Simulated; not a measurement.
## CaMnBi2: parallel and opposed starts

Wanted: the moments of CaMnBi2 and the energy of each order that was tried.

Main program and level: unnamed code; LDA; plane-wave spin-polarised DFT, collinear, default PAW files, self-consistent single point.

In doubt: warnings of the run leave room for a lower electronic state (steps 2, 4, 5), so energies may not be the lowest and differences between runs may mislead.

### Step 1. Starting point

The structure is tetragonal, space group P4/nmm (No. 129). The conventional cell has a = 4.500 Å, b = 4.500 Å, c = 11.080 Å, α = 90.00°, β = 90.00°, γ = 90.00°. Nearest to Ca lie 8 Bi at 3.35 to 3.43 Å. Nearest to Mn lie 4 Bi at 2.87 Å and 4 Mn at 3.18 Å. Nearest to Bi lie 4 Bi at 3.18 Å and 4 Ca at 3.35 Å. Bi has 4 Mn at 2.87 Å and 4 Ca at 3.43 Å nearest. Farther neighbours are not listed.

### Step 2. Order 1, typed as ferro ++

The first start has every moment pointing the same way.

input.yaml

```yaml
crystal:
  lattice:
    - [4.5, 0.0, 0.0]
    - [0.0, 4.5, 0.0]
    - [0.0, 0.0, 11.08]
  atoms:
    - { symbol: Ca, position: [0.0, 0.5, 0.724] }
    - { symbol: Ca, position: [0.5, 0.0, 0.276] }
    - { symbol: Mn, position: [0.0, 0.0, 0.0], spin: 3.5 }
    - { symbol: Mn, position: [0.5, 0.5, 0.0], spin: 3.5 }
    - { symbol: Bi, position: [0.0, 0.0, 0.5] }
    - { symbol: Bi, position: [0.5, 0.5, 0.5] }
    - { symbol: Bi, position: [0.0, 0.5, 0.1615] }
    - { symbol: Bi, position: [0.5, 0.0, 0.8385] }
magnetization:
  spin_polarized: true
kpoints:
  mp_grid: { grid: [10, 10, 4] }
hamiltonian:
  xc: lda
scf:
  occupations: { method: fermi_dirac, width: 0.15 }
checkpoint:
  write: ground.run
  compress: false
  write_wavefunctions: false
  write_every: 100000
```

On the command line:

```sh
$ dft run input.yaml --threads 4 --pin off --max-ram 15360MiB --backend cpu --events-out ev --progress --plain --runs-dir out
```

Numbers of over 12 decimals in the logs are rounded to 6 here.

The log of the run:

```text
band count auto-derived: 73 (N_el = 110.0; filled up to band 55; 71 by the electrons, moments and atoms)
Engine: dft, x86_64-unknown-linux-gnu
Pseudopotentials: kind: paw
Pseudopotential: Ca, paw, valence charge 10, recommended cutoff 420 eV (normal), Ca.paw
Pseudopotential: Mn, paw, valence charge 15, recommended cutoff 420 eV (normal), Mn.paw
Pseudopotential: Bi, paw, valence charge 15, recommended cutoff 420 eV (normal), Bi.paw
Functional definition: SPW92
  exchange = slater_x
  correlation = pw_c
Crystal: 8 atoms, lattice volume = 224.370 Å³
Basis set: ecut = 420 eV, 4389 PW (Γ)
Bands: 73, of which v1, the nominal top of the filled ones, is band 55 counted from 1 (54 counted from 0)
Symmetry: 16 space group operations
Space group: P4/nmm (ITA 129), of the structure as read, at distance tolerance 6.1e-5 Å
Magnetic group: BNS 129.411 (UNI 1071), of the structure as read, at distance tolerance 6.1e-5 Å
k-points: 63 of 400
Non-local potential: Ca, projectors of the file, l = 0: 3, l = 1: 2, l = 2: 2
Non-local potential: Mn, projectors of the file, l = 0: 3, l = 1: 2, l = 2: 3, l = 3: 1
Non-local potential: Bi, projectors of the file, l = 0: 2, l = 1: 2, l = 2: 2, l = 3: 2
PAW form: soft (Blöchl's): semilocal exchange-correlation on the pseudo side does not see the compensation charge
PAW frozen core: Ca, regenerated for the run's functional, and the local potential with it (the file was generated under x = pbe(κ = 0.804, μ = 0.219515), c = pbe(β = 0.066725))
PAW frozen core: Mn, regenerated for the run's functional, and the local potential with it (the file was generated under x = pbe(κ = 0.804, μ = 0.219515), c = pbe(β = 0.066725))
PAW frozen core: Bi, regenerated for the run's functional, and the local potential with it (the file was generated under x = pbe(κ = 0.804, μ = 0.219515), c = pbe(β = 0.066725))
PAW one-centre angular grid: Ca, 110 points (default); XC on 64 Gauss nodes
PAW one-centre angular grid: Mn, 590 points (default); XC on 64 Gauss nodes
PAW one-centre angular grid: Bi, 590 points (default); XC on 64 Gauss nodes
Initial density: superposition of atomic densities (chi_scale 0.1, normalization cell, long waves kept (reshape's long-wave potential 0.26 eV rms))
Starting moments: Σ|m| = 7 μB on 2 of 8 sites
Initial wavefunctions: pseudopotential atomic-orbital guess
Functional: x = slater, c = lda
SCF iter   1: F=—  HF=-59574.148301 eV  |F-HF|=—  |Δ(HF+E_count)|=         —  Δρ=4.11e-2 (↑1.63e-2 ↓4.11e-2)  dr2=1.45e1  dr2_m=1.02e0  M=8.426 μB ∫|m|=8.732 μB  β_m=0.30  ethr=3.10e-3  ⟨swp⟩=11.0  Hψ=45576  notcnv=0
Mixer restart at iter 1: flushing history
preconditioner: auto → Kerker (q_TF=auto, 2.423 Å⁻¹)  [metal: Δε(μ)=0.007 eV  Ē_g=6.051 eV  σ=0.150 eV  W_gap=0.01  n_scr=56 (ndim 8)  ℏωp=15.3 eV  f_vac=0.000  D(μ)=4.82/eV (n_scr^D=26)]
spin=Collinear: Kerker preconditioning applied to the charge; magnetization (m = ρ↑ − ρ↓) channel mixes plain (no charge-response kernel on spin).
SCF iter   2: F=—  HF=-59572.518073 eV  |F-HF|=—  |Δ(HF+E_count)|=    1.63e0  Δρ=2.52e-2 (↑2.18e-2 ↓2.52e-2)  dr2=5.31e0  dr2_m=9.09e-1  M=8.520 μB ∫|m|=8.829 μB  β_m=0.52  ethr=3.10e-3  ⟨swp⟩=3.0  Hψ=14702  notcnv=0
SCF iter   3: F=—  HF=-59572.175792 eV  |F-HF|=—  |Δ(HF+E_count)|=   3.42e-1  Δρ=5.24e-3 (↑5.24e-3 ↓4.03e-3)  dr2=6.32e-1  dr2_m=1.19e-2  M=8.134 μB ∫|m|=8.526 μB  β_m=0.50  ethr=3.10e-3  ⟨swp⟩=3.6  Hψ=16289  notcnv=0
SCF iter   4: F=—  HF=-59572.182824 eV  |F-HF|=—  |Δ(HF+E_count)|=   7.03e-3  Δρ=7.34e-3 (↑2.88e-3 ↓7.34e-3)  dr2=1.55e-1  dr2_m=4.11e-2  M=7.933 μB ∫|m|=8.364 μB  β_m=0.75  ethr=5.75e-4  ⟨swp⟩=2.0  Hψ=11344  notcnv=0
SCF iter   5: F=—  HF=-59572.256862 eV  |F-HF|=—  |Δ(HF+E_count)|=   7.40e-2  Δρ=1.66e-3 (↑1.66e-3 ↓1.43e-3)  dr2=1.83e-2  dr2_m=1.61e-3  M=7.785 μB ∫|m|=8.239 μB  β_m=0.79  ethr=1.41e-4  ⟨swp⟩=2.0  Hψ=13483  notcnv=0
SCF iter   6: F=—  HF=-59572.250814 eV  |F-HF|=—  |Δ(HF+E_count)|=         —  Δρ=8.20e-4 (↑8.20e-4 ↓5.52e-4)  dr2=4.03e-3  dr2_m=6.50e-4  M=7.752 μB ∫|m|=8.213 μB  β_m=0.79  ethr=1.66e-5  ⟨swp⟩=2.5  Hψ=15031  notcnv=0
SCF iter   7: F=—  HF=-59572.250636 eV  |F-HF|=—  |Δ(HF+E_count)|=   1.78e-4  Δρ=5.57e-4 (↑4.07e-4 ↓5.57e-4)  dr2=8.76e-4  dr2_m=3.92e-4  M=7.773 μB ∫|m|=8.229 μB  β_m=0.65  ethr=3.66e-6  ⟨swp⟩=1.6  Hψ=9434  notcnv=0
SCF iter   8: F=—  HF=-59572.250686 eV  |F-HF|=—  |Δ(HF+E_count)|=   4.97e-5  Δρ=3.42e-4 (↑1.03e-4 ↓3.42e-4)  dr2=5.99e-4  dr2_m=5.80e-5  M=7.784 μB ∫|m|=8.238 μB  β_m=0.95  ethr=7.97e-7  ⟨swp⟩=1.7  Hψ=9657  notcnv=0
SCF iter   9: F=—  HF=-59572.250812 eV  |F-HF|=—  |Δ(HF+E_count)|=   1.26e-4  Δρ=4.77e-5 (↑4.42e-5 ↓4.77e-5)  dr2=4.61e-6  dr2_m=3.77e-6  M=7.787 μB ∫|m|=8.241 μB  β_m=0.96  ethr=5.44e-7  ⟨swp⟩=2.0  Hψ=11061  notcnv=0
SCF iter  10: F=—  HF=-59572.250812 eV  |F-HF|=—  |Δ(HF+E_count)|=   4.16e-7  Δρ=1.84e-5 (↑5.84e-6 ↓1.84e-5)  dr2=1.53e-6  dr2_m=2.27e-7  M=7.786 μB ∫|m|=8.241 μB  β_m=0.98  ethr=4.19e-9  ⟨swp⟩=2.9  Hψ=17724  notcnv=0
SCF iter  11: F=—  HF=-59572.250812 eV  |F-HF|=—  |Δ(HF+E_count)|=   4.91e-8  Δρ=1.86e-6 (↑1.73e-6 ↓1.86e-6)  dr2=5.26e-8  dr2_m=3.57e-10  M=7.786 μB ∫|m|=8.241 μB  β_m=0.99  ethr=1.39e-9  ⟨swp⟩=2.0  Hψ=11038  notcnv=0
SCF iter  12: F=—  HF=-59572.250812 eV  |F-HF|=—  |Δ(HF+E_count)|=   1.35e-9  Δρ=4.09e-6 (↑1.29e-6 ↓4.09e-6)  dr2=1.52e-7  dr2_m=4.71e-9  M=7.787 μB ∫|m|=8.241 μB  β_m=1.00  ethr=4.78e-11  ⟨swp⟩=2.0  Hψ=11473  notcnv=0
SCF iter  13: F=-59572.250812 eV  HF=-59572.250812 eV  |F-HF|=3.64e-10  |Δ(HF+E_count)|=   7.49e-9  Δρ=3.30e-7 (↑3.30e-7 ↓1.51e-7)  dr2=5.65e-10  dr2_m=5.33e-11  M=7.786 μB ∫|m|=8.241 μB  ethr=4.78e-11  ⟨swp⟩=1.0  Hψ=19934  notcnv=0
SCF 1 converged in 13 iterations: F = -59572.250812 eV  dr2 = 5.65e-10
  greatest PAW one-centre occupation: 1.003 electrons in one spin orbital (limit 2), on the Mn atom at site 3 (counted from 0), in its partial waves of l = 1
WARN: an SCF from antiferromagnetic starting moments (0.00, 0.00, -3.76, 3.76, 0.00, 0.00, 0.00, 0.00 Bohr magnetons, atom by atom) was not made, by what the run has read of turns of its moments that order reads lower: the deck asks for what bars it, or types moments that do (magnetization.spin_polarized, in the input reference, names some of the keys), or the run goes by scf.lower_state_search: light, the default, which as a rule tries one only behind a close that has lost an order of both signs, or on which an open d or half-filled 4f shell of a PAW file has lost a moment that was set nearer to Hund's than to what is left; [rest of the remark cut]
SCF converged after 13 iterations
Magnetization: 7.7864 μB (58.8932 up, 51.1068 down)
Absolute magnetization: 8.2511 μB (∫|ρ↑−ρ↓|, with the PAW one-centre terms)
Spin contamination: 0.4602 ħ² per cell (⟨S²⟩ above its minimum at these occupations)
Per-site moments (μB) at R_I (Å): [(0.00278269, 1.381870), (0.00278269, 1.381870), (3.771491, 1.185859), (3.771491, 1.185859), (-0.016282, 1.312567), (-0.016282, 1.312567), (-0.046498, 1.185859), (-0.046498, 1.185859)]
Free energy (F): -59572.250812 eV
Harris-Foulkes:  -59572.250812 eV  (|F-HF|=3.64e-10)
Internal energy: -59571.793906 eV  (E = F + TS)
E sigma→0 (E₀):  -59572.022359 eV
Entropy (-TS):   -0.456906 eV (-57.113 meV/atom)
Fermi energy:    9.776716 eV
--- Per-component energies (eV) ---
  E_band       = -1280.330487
  E_kinetic    = 2374.483307
  E_local      = -13277.665161  (includes V_loc(G=0)·N_el)
  E_nonlocal   = 2892.124381
  E_hartree    = 4918.246253
  E_xc         = -1091.570876
  E_vxc        = -1201.028684  (∫ρ·V_xc dr)
  E_paw        = -45541.836479  (= ΣΔE_a)
  E_vpaw       = -1904.734341  (= ΣTr[D̂ρ^β])
  E_aug_tail   = -0.002147  (compensation charges beyond the density's cutoff)
  E_ewald      = -9846.887884
  E_core_change = 1.314698  (= ΣΔE_core)
  E_smearing   = -0.456906  (= −TS)
  E_closure    = 0.000000  (closes the sum)
  Σ components = -59572.250812   (vs F -59572.250812, Δ=0.00e0)
```

Elapsed: 12 s, on 4 threads of AMD EPYC 9R45, shared host; peak memory 1.6 GiB.

Site moment by atom:

```tsv
atom	site moment (μB)
Ca1	0.00
Ca2	0.00
Mn3	3.77
Mn4	3.77
Bi5	-0.02
Bi6	-0.02
Bi7	-0.05
Bi8	-0.05
```

The run ends ferromagnetic, with moments up to 3.77 μB.

### Step 3. Run 2 (antiferro +−)

Now an order with opposed moments, at the same cutoff and smearing.

input.yaml: that of step 2 with these lines changed.

```diff
@@ -9,3 +9,3 @@
     - { symbol: Mn, position: [0.0, 0.0, 0.0], spin: 3.5 }
-    - { symbol: Mn, position: [0.5, 0.5, 0.0], spin: 3.5 }
+    - { symbol: Mn, position: [0.5, 0.5, 0.0], spin: -3.5 }
     - { symbol: Bi, position: [0.0, 0.0, 0.5] }
```

The log of the run:

```text
[...]
Crystal: 8 atoms, lattice volume = 224.370 Å³
Basis set: ecut = 420 eV, 4389 PW (Γ)
Bands: 73, of which v1, the nominal top of the filled ones, is band 55 counted from 1 (54 counted from 0)
Symmetry: 8 space group operations
[...]
k-points: 63 of 400 (time reversal used)
[...]
Starting moments: Σ|m| = 7 μB on 2 of 8 sites
Starting magnetic order: antiferromagnet; an inversion exchanges its spin sublattices: spin-degenerate at every k-point
[...]
SCF iter   1: F=—  HF=-59574.466182 eV  |F-HF|=—  |Δ(HF+E_count)|=         —  Δρ=2.92e-2 (↑2.92e-2 ↓2.92e-2)  dr2=1.33e1  dr2_m=7.17e-1  M=0.000 μB ∫|m|=8.427 μB  β_m=0.30  ethr=3.10e-3  ⟨swp⟩=10.9  Hψ=46251  notcnv=0
[...]
SCF iter  13: F=-59572.630654 eV  HF=-59572.630654 eV  |F-HF|=7.95e-9  |Δ(HF+E_count)|=   9.31e-9  Δρ=1.04e-6 (↑1.04e-6 ↓1.03e-6)  dr2=1.56e-8  dr2_m=6.49e-11  M=-0.000 μB ∫|m|=8.276 μB  ethr=9.09e-11  ⟨swp⟩=1.0  Hψ=19705  notcnv=0
SCF 1 converged in 13 iterations: F = -59572.630654 eV  dr2 = 1.56e-8
[...]
SCF converged after 13 iterations
Magnetization: -0.0000 μB (55.0000 up, 55.0000 down)
Absolute magnetization: 8.2812 μB (∫|ρ↑−ρ↓|, with the PAW one-centre terms)
[...]
Per-site moments (μB) at R_I (Å): [(2.0421326386178734e-7, 1.381870), (2.0421326375939265e-7, 1.381870), (3.802509, 1.185859), (-3.802520, 1.185859), (-0.00769237, 1.312567), (0.00769269, 1.312567), (1.0935706905846598e-6, 1.185859), (1.0935706907529875e-6, 1.185859)]
Free energy (F): -59572.630654 eV
[...]
Internal energy: -59572.369795 eV  (E = F + TS)
E sigma→0 (E₀):  -59572.500225 eV
Entropy (-TS):   -0.260859 eV (-32.607 meV/atom)
Fermi energy:    9.769499 eV
[...]
```

Elapsed: 16 s, on 4 threads; peak memory 1.7 GiB; 64 s of CPU time.

Site moment by atom:

```tsv
atom	site moment (μB)
Ca1	0.00
Ca2	0.00
Mn3	3.80
Mn4	-3.80
Bi5	-0.01
Bi6	0.01
Bi7	0.00
Bi8	0.00
```

The run ends antiferromagnetic, with moments up to 3.80 μB, 47.5 meV an atom below the first run in free energy.

### Step 4. Order 3, typed as antiferro q=(0,1/2,0) +−+−

Wavevectors q are in fractions of the reciprocal vectors of the first cell as typed.

This order needs a doubled cell of 16 atoms.

input.yaml

```yaml
crystal:
  lattice:
    - [4.5, 0.0, 0.0]
    - [0.0, 9.0, 0.0]
    - [0.0, 0.0, 11.08]
  atoms:
    - { symbol: Ca, position: [0.0, 0.25, 0.724] }
    - { symbol: Ca, position: [0.0, 0.75, 0.724] }
    - { symbol: Ca, position: [0.5, 0.0, 0.276] }
    - { symbol: Ca, position: [0.5, 0.5, 0.276] }
    - { symbol: Mn, position: [0.0, 0.0, 0.0], spin: 3.5 }
    - { symbol: Mn, position: [0.0, 0.5, 0.0], spin: -3.5 }
    - { symbol: Mn, position: [0.5, 0.25, 0.0], spin: 3.5 }
    - { symbol: Mn, position: [0.5, 0.75, 0.0], spin: -3.5 }
    - { symbol: Bi, position: [0.0, 0.0, 0.5] }
    - { symbol: Bi, position: [0.0, 0.5, 0.5] }
    - { symbol: Bi, position: [0.5, 0.25, 0.5] }
    - { symbol: Bi, position: [0.5, 0.75, 0.5] }
    - { symbol: Bi, position: [0.0, 0.25, 0.1615] }
    - { symbol: Bi, position: [0.0, 0.75, 0.1615] }
    - { symbol: Bi, position: [0.5, 0.0, 0.8385] }
    - { symbol: Bi, position: [0.5, 0.5, 0.8385] }
magnetization:
  spin_polarized: true
kpoints:
  mp_grid: { grid: [10, 5, 4] }
hamiltonian:
  xc: lda
scf:
  occupations: { method: fermi_dirac, width: 0.15 }
checkpoint:
  write: ground.run
  compress: false
  write_wavefunctions: false
  write_every: 100000
```

The log of the run:

```text
[...]
Crystal: 16 atoms, lattice volume = 448.740 Å³
Basis set: ecut = 420 eV, 8749 PW (Γ)
Bands: 144, of which v1, the nominal top of the filled ones, is band 110 counted from 1 (109 counted from 0)
Symmetry: 4 space group operations
[...]
k-points: 66 of 200
[...]
Starting moments: Σ|m| = 14 μB on 4 of 16 sites
[...]
Free energy (F): -119144.904852 eV
[...]
Internal energy: -119144.193293 eV  (E = F + TS)
E sigma→0 (E₀):  -119144.549073 eV
Entropy (-TS):   -0.711559 eV (-44.472 meV/atom)
Fermi energy:    9.760839 eV
[...]
[key lines of the parts left out:]
SCF converged after 13 iterations
Magnetization: 0.0000 μB (110.0000 up, 110.0000 down)
```

The job ended after 40 s (4 threads; peak memory 5 GiB).

Site moment by atom:

```tsv
atom	site moment (μB)
Ca1	0.00
Ca2	0.00
Ca3	0.00
Ca4	0.00
Mn5	3.77
Mn6	-3.77
Mn7	3.77
Mn8	-3.77
Bi9	0.00
Bi10	0.00
Bi11	0.00
Bi12	0.00
Bi13	-0.01
Bi14	0.01
Bi15	-0.01
Bi16	0.01
```

The run ends antiferromagnetic, with moments up to 3.77 μB, 25.2 meV an atom below the first run in free energy.

### Step 5. Order 4, typed as antiferro q=(1/2,1/2,0) +−+−

A self-consistent run from these starting moments shows which magnetic state they lead to.

The cell is doubled to 16 atoms to hold this order.

This run holds the same structure in another cell (a 4.500 → 9.000 Å, b 9.000 → 6.364 Å, γ 90.0 → 45.0°).

input.yaml

```yaml
crystal:
  lattice:
    - [9.0, 0.0, 0.0]
    - [4.5, 4.5, 0.0]
    - [0.0, 0.0, 11.08]
  atoms:
    - { symbol: Ca, position: [0.75, 0.5, 0.724] }
    - { symbol: Ca, position: [0.25, 0.5, 0.724] }
    - { symbol: Ca, position: [0.25, 0.0, 0.276] }
    - { symbol: Ca, position: [0.75, 0.0, 0.276] }
    - { symbol: Mn, position: [0.0, 0.0, 0.0], spin: 3.5 }
    - { symbol: Mn, position: [0.5, 0.0, 0.0], spin: -3.5 }
    - { symbol: Mn, position: [0.0, 0.5, 0.0], spin: 3.5 }
    - { symbol: Mn, position: [0.5, 0.5, 0.0], spin: -3.5 }
    - { symbol: Bi, position: [0.0, 0.0, 0.5] }
    - { symbol: Bi, position: [0.5, 0.0, 0.5] }
    - { symbol: Bi, position: [0.0, 0.5, 0.5] }
    - { symbol: Bi, position: [0.5, 0.5, 0.5] }
    - { symbol: Bi, position: [0.75, 0.5, 0.1615] }
    - { symbol: Bi, position: [0.25, 0.5, 0.1615] }
    - { symbol: Bi, position: [0.25, 0.0, 0.8385] }
    - { symbol: Bi, position: [0.75, 0.0, 0.8385] }
magnetization:
  spin_polarized: true
kpoints:
  mp_grid: { grid: [5, 10, 4] }
hamiltonian:
  xc: lda
scf:
  occupations: { method: fermi_dirac, width: 0.15 }
checkpoint:
  write: ground.run
  compress: false
  write_wavefunctions: false
  write_every: 100000
```

The log of the run:

```text
[...]
Crystal: 16 atoms, lattice volume = 448.740 Å³
Basis set: ecut = 420 eV, 8785 PW (Γ)
Bands: 144, of which v1, the nominal top of the filled ones, is band 110 counted from 1 (109 counted from 0)
Symmetry: 8 space group operations
[...]
k-points: 54 of 200
[...]
Starting moments: Σ|m| = 14 μB on 4 of 16 sites
[...]
Free energy (F): -119144.955732 eV
[...]
Internal energy: -119144.342975 eV  (E = F + TS)
E sigma→0 (E₀):  -119144.649354 eV
Entropy (-TS):   -0.612757 eV (-38.297 meV/atom)
Fermi energy:    9.740209 eV
[...]
[key lines of the parts left out:]
SCF converged after 13 iterations
Magnetization: 0.0000 μB (110.0000 up, 110.0000 down)
```

The job ended after 34 s (4 threads; peak memory 4.3 GiB).

The run ends antiferromagnetic, with moments up to 3.79 μB, 28.4 meV an atom below the first run in free energy.

### Step 6. Ranking

Lowest of the starts tried; no proof of the ground state. Ranking, by row:

```tsv
typed order	final state	order kept	energy over the lowest (meV an atom)	energy (meV a magnetic atom)	largest moment (μB)	net moment (μB a cell)	atoms
antiferro +-	antiferromagnetic	yes	0	0	3.803	0	8
antiferro q=(1/2,1/2,0) +-+-	antiferromagnetic	yes	19.1	76.39	3.794	0	16
antiferro q=(0,1/2,0) +-+-	antiferromagnetic	yes	22.28	89.11	3.773	0	16
ferro ++	ferromagnetic	yes	47.48	189.9	3.771	7.786	8
```

### Step 7. Results

| Quantity | Value |
| --- | --- |
| lowest state found | antiferromagnetic (typed antiferro +−) |
| largest site moment in that state | 3.80 μB |
| net moment a cell in that state | 0 μB |
| next state | antiferromagnetic, 76.4 meV a magnetic atom higher |

In words: Of the runs that finished, the antiferromagnetic state from the start «antiferro +−» lies lowest, with moments up to 3.80 μB, 76 meV a magnetic atom below the next, another antiferromagnetic state. The moments on Mn change by no more than 1 % between the orders, so they keep their size.

**Limits.** Only free energies at a smearing of 0.15 eV are compared; with states at the Fermi level the differences shift at zero width. Only the starts of this study were tried, which is no proof of the ground state: further patterns and wavevectors are not in the ranking. The cell is a database entry; whether it is the phase that this substance takes at low temperature was not checked, so the results belong to this structure alone.

[Logs and program files are shortened in this print: banners, set-up blocks, solver, clock and traceback lines can be left out without a mark of their own.]

[Logs are printed without paths, hosts, clocks, repeated set-up lines and the standing remarks that a program may print on its own settings, such as how far it seeks lower states.]

[Hosts, paths, dates, database ids (printed as entryN), source tags and the programs' standing remarks are cut or masked in the printed files.]

[Where a cell is said to come from a database of computed structures, the database is the Materials Project.]
